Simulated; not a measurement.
The crystal is Ga2Se3 (Imm2).

```xyz
5
Lattice="-1.9287 5.8337 2.8117 1.9287 -5.8337 2.8117 1.9287 5.8337 -2.8117" Properties=species:S:1:pos:R:3 pbc="T T T"
Ga    0.0000    7.7017    0.0507
Ga    0.0000    3.9658    0.0507
Se    0.0000    1.8809    1.3295
Se    1.9287    3.9528   -1.4822
Se    0.0000    5.8337    1.4571
```

The cell and positions are those that the Materials Project relaxed with its own functionals (PBE, PBE+U or r2SCAN), kept fixed.

Gaps computed with an electronic-structure code without a self-energy: LDA 0.41 eV and HSE06 1.59 eV.

Question: Estimate the G0W0@LDA gap with 6×6×6 mesh, 1002 empty bands, screening to 230 eV, PAW set soft_1 files.

About 1.54 eV: on its mesh the run moves the gap from 0.41 eV by +1.13 eV. Among the scalar-relativistic levels given, HSE06 is nearest (+0.05 eV). Bands and cutoff are finite, so the gap is not at the basis limit. The miss can reach some tenths of an eV and take either sign; the mesh is an error of its own. The many-body steps are scalar-relativistic: spin-orbit coupling is not in them.

Measured cost of the runs behind these results (Ga2Se3, 5 atoms, cutoff 420 eV), all on 1 × NVIDIA H100 80GB HBM3 (shared by up to 6 runs) with 3 threads of AMD EPYC 7R13 (Zen 3), shared host:

| run | level | k-mesh | empty bands | screening cutoff | frequencies | wall time |
| --- | --- | --- | --- | --- | --- | --- |
| SCF and bands | LDA | 8×8×8 | – | – | – | 15 s |
| G0W0 | LDA | 6×6×6 | 1002 | 230 eV | contour deformation | 16 min |
| SCF and bands | HSE06 | 4×4×4 | – | – | – | 40 s |

[Paths, hosts, dates, memory and timing lines, banners, echoed tables and standing remarks are left out of the program output.]

[Logs are printed without paths, hosts, clocks, repeated set-up lines and the standing remarks that a program may print on its own settings, such as how far it seeks lower states.]

[Runs of the session that timed out or met a known fault of the program may be left out.]

[Cells called generated may have been cut or substituted from an entry of the Crystallography Open Database or the Materials Project.]

[Hosts, paths, dates, database ids (printed as entryN), source tags and the programs' standing remarks are cut or masked in the printed files.]
